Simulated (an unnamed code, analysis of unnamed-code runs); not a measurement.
# Moving an added electron between Ti sites in Sr3Ti2O7 (I4/mmm), part 2 of 3

Question: does an added electron stay on the Ti atom where it is started in Sr3Ti2O7 (I4/mmm), and if so, how high is the barrier for a hop to another Ti site nearby? Model: a cell of 72 host atoms.

unnamed code; plane-wave PAW DFT, PBEsol+U; relaxation of all atoms of a supercell at fixed charge in a uniform background; PAW set soft_1.

So far. Step 2 (The cell without the carrier): The largest displacement from an ideal site is 0.135 Å. The cell has lost symmetry on the way: at this sampling the host distorts without any carrier, the carrier can change that, and the distances below mix its own distortion with the host's.

### Step 3. The electron on the first site

The nearest neighbour or neighbours of the site start displaced and the site's starting moment is changed by the carrier's spin, since a carrier doesn't trap itself in the undistorted lattice.

Contents of A.relax/input.yaml:

```yaml
crystal:
  lattice:
    - [0.0, -7.77214401, 0.0]
    - [11.65821601, 0.0, 0.0]
    - [-1.943036, 1.943036, 10.10694577]
  atoms:
    - { symbol: Sr, position: [0.15752, 0.102494, 0.629744] }
    - { symbol: Sr, position: [0.249824, 0.15971, 0.000227] }
    - { symbol: Sr, position: [0.342315, 0.225597, 0.370834] }
    - { symbol: Ti, position: [0.048877, 0.026119, 0.196389] }
    - { symbol: Ti, position: [0.450935, 0.294194, 0.804239] }
    - { symbol: O, position: [0.201288, 0.312518, 0.806472] }
    - { symbol: O, position: [0.402713, 0.26723, 0.611235] }
    - { symbol: O, position: [-0.000795, 4.6e-05, 0.000125] }
    - { symbol: O, position: [0.048157, 0.201122, 0.19306] }
    - { symbol: O, position: [0.298072, 0.043462, 0.192542] }
    - { symbol: O, position: [0.451323, 0.136677, 0.807047] }
    - { symbol: O, position: [0.09795, 0.064694, 0.389192] }
    - { symbol: Sr, position: [0.157568, 0.436262, 0.629585] }
    - { symbol: Sr, position: [0.249806, 0.492909, 0.000206] }
    - { symbol: Sr, position: [0.342446, 0.559077, 0.371007] }
    - { symbol: Ti, position: [0.048741, 0.359361, 0.196091] }
    - { symbol: Ti, position: [0.451112, 0.627582, 0.804408], spin: 1.0 }
    - { symbol: O, position: [0.18234, 0.645928, 0.807965] }
    - { symbol: O, position: [0.397485, 0.597516, 0.596455] }
    - { symbol: O, position: [0.001016, 0.333525, 0.000231] }
    - { symbol: O, position: [0.048317, 0.534535, 0.193395] }
    - { symbol: O, position: [0.298409, 0.376966, 0.193901] }
    - { symbol: O, position: [0.451853, 0.457261, 0.80798] }
    - { symbol: O, position: [0.09689, 0.397631, 0.389187] }
    - { symbol: Sr, position: [0.157576, 0.769444, 0.629688] }
    - { symbol: Sr, position: [0.249853, 0.826471, 0.00047] }
    - { symbol: Sr, position: [0.342414, 0.89205, 0.371] }
    - { symbol: Ti, position: [0.048801, 0.692708, 0.196263] }
    - { symbol: Ti, position: [0.451067, 0.960918, 0.804539] }
    - { symbol: O, position: [0.201415, 0.979272, 0.807218] }
    - { symbol: O, position: [0.4016, 0.933482, 0.61124] }
    - { symbol: O, position: [-0.001329, 0.66671, 0.00024] }
    - { symbol: O, position: [0.048239, 0.867884, 0.193313] }
    - { symbol: O, position: [0.298028, 0.710104, 0.192378] }
    - { symbol: O, position: [0.451506, 0.816257, 0.807647] }
    - { symbol: O, position: [0.098473, 0.731294, 0.38919] }
    - { symbol: Sr, position: [0.65759, 0.102712, 0.629675] }
    - { symbol: Sr, position: [0.749703, 0.159667, 0.00026] }
    - { symbol: Sr, position: [0.842396, 0.225809, 0.370905] }
    - { symbol: Ti, position: [0.548888, 0.026106, 0.196442] }
    - { symbol: Ti, position: [0.951039, 0.29416, 0.804215] }
    - { symbol: O, position: [0.70165, 0.312573, 0.808072] }
    - { symbol: O, position: [0.901012, 0.266764, 0.611217] }
    - { symbol: O, position: [0.500018, 0.000249, 0.000105] }
    - { symbol: O, position: [0.548287, 0.201207, 0.193531] }
    - { symbol: O, position: [0.798235, 0.043523, 0.193027] }
    - { symbol: O, position: [0.951615, 0.136716, 0.807442] }
    - { symbol: O, position: [0.597507, 0.064386, 0.389206] }
    - { symbol: Sr, position: [0.657544, 0.435886, 0.629668] }
    - { symbol: Sr, position: [0.749742, 0.493059, 0.000226] }
    - { symbol: Sr, position: [0.842317, 0.558683, 0.370878] }
    - { symbol: Ti, position: [0.548716, 0.359381, 0.19613] }
    - { symbol: Ti, position: [0.950987, 0.627598, 0.804355] }
    - { symbol: O, position: [0.720629, 0.64593, 0.806719] }
    - { symbol: O, position: [0.902563, 0.600427, 0.611245] }
    - { symbol: O, position: [0.498353, 0.333103, 0.000246] }
    - { symbol: O, position: [0.548117, 0.534494, 0.193068] }
    - { symbol: O, position: [0.798009, 0.376744, 0.192229] }
    - { symbol: O, position: [0.951301, 0.470032, 0.807264] }
    - { symbol: O, position: [0.598693, 0.398077, 0.389205] }
    - { symbol: Sr, position: [0.65759, 0.769654, 0.629711] }
    - { symbol: Sr, position: [0.749913, 0.826342, 0.000508] }
    - { symbol: Sr, position: [0.842421, 0.892213, 0.371023] }
    - { symbol: Ti, position: [0.548839, 0.692699, 0.196171] }
    - { symbol: Ti, position: [0.951115, 0.960934, 0.804634] }
    - { symbol: O, position: [0.701301, 0.979183, 0.806698] }
    - { symbol: O, position: [0.902041, 0.93351, 0.611261] }
    - { symbol: O, position: [0.504388, 0.669384, 0.015107] }
    - { symbol: O, position: [0.548231, 0.867852, 0.193198] }
    - { symbol: O, position: [0.798379, 0.71027, 0.193642] }
    - { symbol: O, position: [0.951647, 0.803366, 0.807497] }
    - { symbol: O, position: [0.597043, 0.73116, 0.389229] }
total_charge: -1
basis:
  ecutwfc: 420
  xc_grid: 2
hamiltonian:
  xc: pbesol
  hubbard:
    sites: [{ species: Ti, l: d, u_eff: 5.0 }]
    projectors: ortho-atomic
  pseudopotentials: { kind: paw, paw: { folder: soft_1 }, xc_functional: pbe }
kpoints:
  mp_grid: { grid: [1, 1, 1] }
magnetization:
  spin_polarized: true
  initial_magnetization: 1
  spin_locking: { lock_magnetization: hard }
scf:
  occupations: { method: fermi_dirac, width: 0.01 }
  max_iter: 120
  lower_state_search: "off"
output:
  forces: true
relax:
  f_tol: 0.015
  max_steps: 70
  escape_saddle: false
checkpoint:
  write: "../A.relax.run"
  compress: false
  write_wavefunctions: true
  write_every: 100000
```

Run with:

```console
> dft run input.yaml --threads 32 --pin off --max-ram 84787MiB --backend cuda --events-out ev --progress --plain --runs-dir out --max-vram 78GiB
```

Numbers of over 12 decimals in the logs are rounded to 6 here.

What it wrote:

```text
[...]
Crystal: 72 atoms, lattice volume = 915.784 Å³
Basis set: ecut = 420 eV, 17917 PW (Γ), exchange–correlation on 108×160×144 points (8 copies of the dense FFT grid, shifted against one another)
Bands: 361, of which v1, the nominal top of the filled ones, is band 289 counted from 1 (288 counted from 0)
Symmetry: 1 space group operations
[...]
k-points: 1
[...]
Starting moments: Σ|m| = 1 μB on 1 of 72 sites
[...]
SCF iter   1: F=—  HF=-116173.633646 eV  |Δ(HF+E_count)|=         —  Δρ=3.67e-2 (↑3.67e-2 ↓3.33e-2)  dr2=8.41e1  dr2_m=5.20e-1  M=1.000 μB ∫|m|=1.371 μB  Hψ=3567
[...]
spin=Collinear: Resta preconditioning applied to the charge; magnetization (m = ρ↑ − ρ↓) channel mixes plain (no charge-response kernel on spin).
SCF iter   2: F=—  HF=-116162.090401 eV  |Δ(HF+E_count)|=    1.15e1  Δρ=2.24e-2 (↑2.24e-2 ↓2.13e-2)  dr2=3.00e1  dr2_m=1.30e-1  M=1.000 μB ∫|m|=1.338 μB  Hψ=1241
[...]
SCF iter  45: F=-116158.075750 eV  HF=-116158.075750 eV  |Δ(HF+E_count)|=   1.80e-5  Δρ=5.99e-6 (↑5.99e-6 ↓8.76e-7)  dr2=1.55e-7  dr2_m=7.42e-8  M=1.000 μB ∫|m|=1.175 μB  Hψ=2857
SCF 1 converged in 45 iterations: F = -116158.075750 eV  dr2 = 1.55e-7
[...]
relax step   1: F+E_penalty+E_count = -116158.07575040 eV  Δ(F+E_penalty+E_count) = +0.000e0 eV  max|allowed force component| = 5.225e0 eV/Å  Δτ_max = 0.0000 Å  (45 SCF iters, dr2 threshold 5.63e-6 eV, accepted)
[...]
relax step   3: F+E_penalty+E_count = -116159.14835060 eV  Δ(F+E_penalty+E_count) = -1.905e-1 eV  max|allowed force component| = 1.171e0 eV/Å  Δτ_max = 0.0812 Å  (14 SCF iters, dr2 threshold 1.00e-4 eV, accepted)
relax step   6: F+E_penalty+E_count = -116159.23888765 eV  Δ(F+E_penalty+E_count) = -4.187e-2 eV  max|allowed force component| = 3.682e-1 eV/Å  Δτ_max = 0.0393 Å  (23 SCF iters, accepted)
relax step   9: F+E_penalty+E_count = -116159.29413995 eV  Δ(F+E_penalty+E_count) = -3.709e-2 eV  max|allowed force component| = 2.296e-1 eV/Å  Δτ_max = 0.0317 Å  (18 SCF iters, accepted)
relax step  12: F+E_penalty+E_count = -116159.33160311 eV  Δ(F+E_penalty+E_count) = -5.544e-3 eV  max|allowed force component| = 1.805e-1 eV/Å  Δτ_max = 0.0264 Å  (12 SCF iters, dr2 threshold 2.31e-6 eV, accepted)
relax step  15: F+E_penalty+E_count = -116159.32805233 eV  Δ(F+E_penalty+E_count) = +1.267e-2 eV  max|allowed force component| = 3.903e-1 eV/Å  Δτ_max = 0.0281 Å  (12 SCF iters, dr2 threshold 7.80e-6 eV, rejected (line search))
relax step  18: F+E_penalty+E_count = -116159.34545412 eV  Δ(F+E_penalty+E_count) = -3.460e-4 eV  max|allowed force component| = 2.682e-2 eV/Å  Δτ_max = 0.0022 Å  (8 SCF iters, accepted)
relax step  19: F+E_penalty+E_count = -116159.34596957 eV  Δ(F+E_penalty+E_count) = -5.155e-4 eV  max|allowed force component| = 1.367e-2 eV/Å  Δτ_max = 0.0067 Å  (9 SCF iters, dr2 threshold 3.32e-7 eV, accepted)
[...]
iter 1 solved again at ethr=2.67e-12 eV; its pass at ethr=3.10e-3 eV (dr2=1.54e-8 eV) is discarded
SCF iter   1: F=—  HF=-116159.345970 eV  |Δ(HF+E_count)|=         —  Δρ=7.39e-7 (↑7.39e-7 ↓6.45e-7)  dr2=1.43e-8  dr2_m=6.75e-10  M=1.000 μB ∫|m|=1.515 μB  Hψ=2587
[...]
SCF iter   2: F=-116159.345970 eV  HF=-116159.345970 eV  |Δ(HF+E_count)|=   1.24e-9  Δρ=4.33e-7 (↑4.33e-7 ↓3.47e-7)  dr2=4.40e-9  dr2_m=5.04e-10  M=1.000 μB ∫|m|=1.515 μB  Hψ=1278
SCF 20 converged in 2 iterations: F = -116159.345970 eV  dr2 = 4.40e-9
relax step  20: F+E_penalty+E_count = -116159.34596958 eV  Δ(F+E_penalty+E_count) = -5.952e-9 eV  max|allowed force component| = 1.367e-2 eV/Å  Δτ_max = 0.0000 Å  (2 SCF iters, accepted)
[...]
NSCF: frozen V_eff on 1 k-points
[...]
SCF converged after 2 iterations
Magnetization: 1.0000 μB (289.0000 up, 288.0000 down)
Absolute magnetization: 1.5081 μB (∫|ρ↑−ρ↓|, with the PAW one-centre terms)
[...]
Per-site moments (μB) at R_I (Å): [(0.000276536, 1.006054), (0.000123252, 1.089657), (-2.7285213512044268e-5, 1.002513), [... 6 left out ...]
Free energy (F): -116159.345970 eV
[...]
Internal energy: -116159.345970 eV  (E = F + TS)
E sigma→0 (E₀):  -116159.345970 eV
Fermi energy:    11.686345 (↑ 11.693585, ↓ 10.992830) eV
[...]
--- Forces (eV/Å), atoms counted from 1 ---
  atom   1  Sr    -0.00141005    -0.00118208    -0.00406867
  atom   2  Sr    -0.00160600    -0.00157754    -0.00254950
  [... 2 atoms left out ...]
  atom   5  Ti    -0.00822386    -0.00158051    -0.01255762
  atom   6  O      0.00509574     0.00093671     0.00129387
  [... 66 more lines of this table ...]
  max |Σ_I F_I| component: 6.35e-5 eV/Å
--- Band table (eV) ---
[...]
Occupation matrices written to <dir>
--- Relaxed structure (20 steps of the walk, 15 accepted, 0 SCFs on fresh bases) ---
  F+E_penalty+E_count = -116159.34596958 eV   max|allowed force component| = 1.367e-2 eV/Å
  atoms:
    - { symbol: Sr, position: [0.158379, 0.102612, 0.630863] }
    - { symbol: Sr, position: [0.249126, 0.162348, -0.003686] }
    [... 2 atoms left out ...]
    - { symbol: Ti, position: [0.450090, 0.298843, 0.800771] }
    - { symbol: O, position: [0.201659, 0.298540, 0.810710] }
  [... 66 more lines of this table ...]
```

Wall time 31 s (1 × NVIDIA GB200 with 32 threads of Arm Neoverse V2, shared host); peak memory 1.5 GiB; 92 s of CPU time.

Relaxation path:

```tsv
step	energy less that of the first step (eV)	largest force component (eV/Å)
1	0.0000	5.2246
2	-0.8821	1.9354
3	-1.0726	1.1710
4	-1.1213	0.6277
5	-0.5065	2.1537
6	-1.1631	0.3682
7	-1.1813	0.4477
8	-1.1188	0.7492
9	-1.2184	0.2296
10	-1.2134	0.4544
11	-1.2503	0.1051
12	-1.2559	0.1805
13	-1.1967	0.4519
14	-1.2650	0.1263
15	-1.2523	0.3903
16	-1.2688	0.0410
17	-1.2694	0.0395
18	-1.2697	0.0268
19	-1.2702	0.0137
20	-1.2702	0.0137
```

Relaxation steps 5, 8, 10, 13, 15 were tried and not accepted.

The atoms that moved most (Å):

```tsv
atom	dx	dy	dz	length
O54	-0.141	0.104	0.057	0.185
O42	-0.173	-0.006	0.059	0.183
O18	-0.141	-0.105	0.047	0.182
O6	-0.171	0.005	0.043	0.177
O35	-0.134	-0.002	0.001	0.134
O19	0.004	-0.004	0.119	0.119
O68	-0.004	0.006	-0.119	0.119
O30	-0.083	0.005	0.025	0.086
```

The moves above count from the input, in which the site's nearest neighbours were already displaced; the distances below compare with the cell without the carrier.

Distances from Ti17 without and with the electron:

```tsv
atom	without (Å)	with (Å)
O23	1.84	1.99
O54	1.95	1.99
O19	1.95	1.96
O18	1.96	1.99
O68	1.98	2.03
O35	2.04	2.00
```

The largest changes of the moments are 0.53 μB on Ti17, 0.10 μB on Ti53 and 0.04 μB on Ti29. The largest part sits on the chosen site.

### Step 4. The electron on the second site

The same start is made on the second site, to get the end of the hop.

Contents of B.relax/input.yaml:

```yaml
crystal:
  lattice:
    - [0.0, -7.77214401, 0.0]
    - [11.65821601, 0.0, 0.0]
    - [-1.943036, 1.943036, 10.10694577]
  atoms:
    - { symbol: Sr, position: [0.15752, 0.102494, 0.629744] }
    - { symbol: Sr, position: [0.249824, 0.15971, 0.000227] }
[... 2 atom lines left out ...]
    - { symbol: Ti, position: [0.450935, 0.294194, 0.804239], spin: 1.0 }
[... 7 atom lines left out ...]
    - { symbol: Sr, position: [0.157568, 0.436262, 0.629585] }
[... 3 atom lines left out ...]
    - { symbol: Ti, position: [0.451112, 0.627582, 0.804408] }
[... 1 atom line left out ...]
    - { symbol: O, position: [0.401196, 0.599989, 0.611296] }
[... 3 atom lines left out ...]
    - { symbol: O, position: [0.451853, 0.482994, 0.80798] }
[... 25 atom lines left out ...]
    - { symbol: Sr, position: [0.657544, 0.435886, 0.629668] }
[... 22 atom lines left out ...]
    - { symbol: O, position: [0.597043, 0.73116, 0.389229] }
total_charge: -1
basis:
  ecutwfc: 420
  xc_grid: 2
hamiltonian:
  xc: pbesol
  hubbard:
    sites: [{ species: Ti, l: d, u_eff: 5.0 }]
    projectors: ortho-atomic
  pseudopotentials: { kind: paw, paw: { folder: soft_1 }, xc_functional: pbe }
kpoints:
  mp_grid: { grid: [1, 1, 1] }
magnetization:
  spin_polarized: true
  initial_magnetization: 1
  spin_locking: { lock_magnetization: hard }
scf:
  occupations: { method: fermi_dirac, width: 0.01 }
  max_iter: 120
  lower_state_search: "off"
output:
  forces: true
relax:
  f_tol: 0.015
  max_steps: 70
  escape_saddle: false
checkpoint:
  write: "../B.relax.run"
  compress: false
  write_wavefunctions: true
  write_every: 100000
```

What it wrote:

```text
[...]
Crystal: 72 atoms, lattice volume = 915.784 Å³
Basis set: ecut = 420 eV, 17917 PW (Γ), exchange–correlation on 108×160×144 points (8 copies of the dense FFT grid, shifted against one another)
Bands: 361, of which v1, the nominal top of the filled ones, is band 289 counted from 1 (288 counted from 0)
Symmetry: 1 space group operations
[...]
k-points: 1
[...]
Starting moments: Σ|m| = 1 μB on 1 of 72 sites
[...]
SCF iter   1: F=—  HF=-116173.662836 eV  |Δ(HF+E_count)|=         —  Δρ=3.67e-2 (↑3.67e-2 ↓3.33e-2)  dr2=8.41e1  dr2_m=5.20e-1  M=1.000 μB ∫|m|=1.385 μB  Hψ=3565
[...]
SCF iter   2: F=—  HF=-116162.085763 eV  |Δ(HF+E_count)|=    1.16e1  Δρ=2.24e-2 (↑2.24e-2 ↓2.13e-2)  dr2=3.00e1  dr2_m=1.32e-1  M=1.000 μB ∫|m|=1.337 μB  Hψ=1108
[...]
Internal energy: -116159.345718 eV  (E = F + TS)
E sigma→0 (E₀):  -116159.345718 eV
Fermi energy:    11.685317 (↑ 11.692719, ↓ 10.993090) eV
[...]
--- Forces (eV/Å), atoms counted from 1 ---
  atom   1  Sr     0.00210214    -0.00237406    -0.00354964
  atom   2  Sr    -0.00118253    -0.00249496     0.00089235
  [... 2 atoms left out ...]
  atom   5  Ti    -0.00292824     0.00001734     0.00173701
  atom   6  O      0.00030894    -0.00103253    -0.00145696
  [... 66 more lines of this table ...]
  max |Σ_I F_I| component: 3.54e-5 eV/Å
--- Band table (eV) ---
[...]
Occupation matrices written to <dir>
--- Relaxed structure (20 steps of the walk, 16 accepted, 0 SCFs on fresh bases) ---
  F+E_penalty+E_count = -116159.34571808 eV   max|allowed force component| = 1.440e-2 eV/Å
  atoms:
    - { symbol: Sr, position: [0.159078, 0.105314, 0.630498] }
    - { symbol: Sr, position: [0.248975, 0.161709, -0.003728] }
    [... 2 atoms left out ...]
    - { symbol: Ti, position: [0.450329, 0.298771, 0.802195] }
    - { symbol: O, position: [0.196642, 0.301075, 0.811011] }
  [... 66 more lines of this table ...]
[key lines of the parts left out:]
SCF converged after 2 iterations
Magnetization: 1.0000 μB (289.0000 up, 288.0000 down)
Free energy (F): -116159.345718 eV
```

Run time: 32 s. Hardware: 1 × NVIDIA GB200 with 32 threads; peak memory 1.6 GiB.

Distances from Ti5 without and with the electron:

```tsv
atom	without (Å)	with (Å)
O11	1.84	2.00
O7	1.95	1.96
O42	1.95	1.99
O6	1.96	1.99
O56	1.98	2.03
O23	2.04	2.00
```

The largest changes of the moments are 0.53 μB on Ti5, 0.10 μB on Ti41 and 0.04 μB on Ti17. The largest part sits on the chosen site.

[end of part 2 of 3]

[Logs are printed without paths, hosts, clocks, repeated set-up lines and the standing remarks that a program may print on its own settings, such as how far it seeks lower states.]

[Hosts, paths, dates, database ids (printed as entryN), source tags and the programs' standing remarks are cut or masked in the printed files.]
